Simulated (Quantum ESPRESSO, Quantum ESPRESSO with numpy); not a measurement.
## KI: Seebeck coefficient, 300 K against p-type doping, fitted and tested on a withheld row

System: KI, 1 K and 1 I in the cell, space group Pm-3m. Cell as run: a = 4.121, b = 4.121, c = 4.121 Å, angles 90.0, 90.0, 90.0°, 2 atoms. From the study “Band extrema and thermoelectric coefficients of KI”.

Method: DFT LDA, scalar-relativistic, plane waves, PseudoDojo norm-conserving pseudopotentials (Quantum ESPRESSO 7.5). Settings shared by all rows: cutoff 72 Ry. The order of the valleys is fragile: by their volume potentials in LDA the M valley drops below the Γ valley at a volume change of about -4.6 %. Semilocal functionals usually give gaps that are too small, and light masses that are too light along with them. Spin–orbit coupling is left out, which can shift and split bands of the heavier elements.

Mean of the diagonal.

Computed values, one withheld:

```csv
p-type doping (cm⁻³),"Seebeck coefficient, 300 K (μV/K)"
1.000e17,802.2
1.000e18,603.9
3.000e18,509.4
1.000e19,?
3.000e19,313.7
1.000e20,216.7
3.000e20,138.8
1.000e21,77.2
```

What Seebeck coefficient, 300 K should the row at p-type doping = 1.000e19 cm⁻³ hold? Fit a suitable law to the other rows.

**Law.** For a non-degenerate semiconductor the Seebeck coefficient moves by (k/e) ln 10 = 198 μV/K for each decade of carriers, a straight line in log10 n. Only rows with |S| over 200 μV/K (a picked bound, near the onset of degeneracy) and past any maximum of |S| are used. In symbols, S = c0 + c1 log10 n, with Seebeck coefficient, 300 K in μV/K.

**Fit.** Least squares on 5 rows: the means are 18.5908 for log10 n and 489.18 for the value; the sums about the means are Sxx = 5.66383 and Sxy = -1107.52. So c1 = Sxy/Sxx = -195.542 and c0 = 489.18 − c1 × 18.5908 = 4124.47.

```csv
p-type doping (cm⁻³),log10 n,computed,fit,computed − fit
1.000e17,17,802.2,800.26,1.94
1.000e18,18,603.9,604.71,-0.81
3.000e18,18.477,509.4,511.44,-2.04
3.000e19,19.477,313.7,315.90,-2.20
1.000e20,20,216.7,213.63,3.07
```

The slope is -196 μV/K a decade, 99 % of the non-degenerate 198.

**Prediction.** At p-type doping = 1.000e19 cm⁻³, log10 n = 19, so the law predicts 409.17 μV/K. The computed value is 406.4 μV/K, 2.77 below the prediction (0.7 % of it). The row lies between fitted rows, so this is an interpolation. The miss is 1.3 times the rms residual of the fit, 2.14.

Measured cost of this study's runs, whether or not they are used above (Quantum ESPRESSO's pw.x, LDA, KI, 2 atoms, cutoff 72 Ry), all on 4 MPI ranks of Arm Neoverse V1, shared host:

| run | k-mesh | dense mesh | runs | wall time |
| --- | --- | --- | --- | --- |
| SCF | 4×4×4 | – | 1 | 3.6 s |
| cell relaxation | 6×6×6 | – | 1 | 37 s |
| SCF | 6×6×6 | – | 1 | 5.9 s |
| states at fixed density | 16×16×16 | 16×16×16 | 1 | 52 s |
| bands at fixed density | – | – | 2 | 17 to 43 s each |

Each time is that of one step. Some steps read the files of earlier runs, which need not all be listed here.

[Launcher and loader lines and one remark on files are left out of these logs.]

[Logs are printed without paths, hosts, clocks, repeated set-up lines and the standing remarks that a program may print on its own settings, such as how far it seeks lower states.]

[Hosts, paths, dates, database ids (printed as entryN), source tags and the programs' standing remarks are cut or masked in the printed files.]
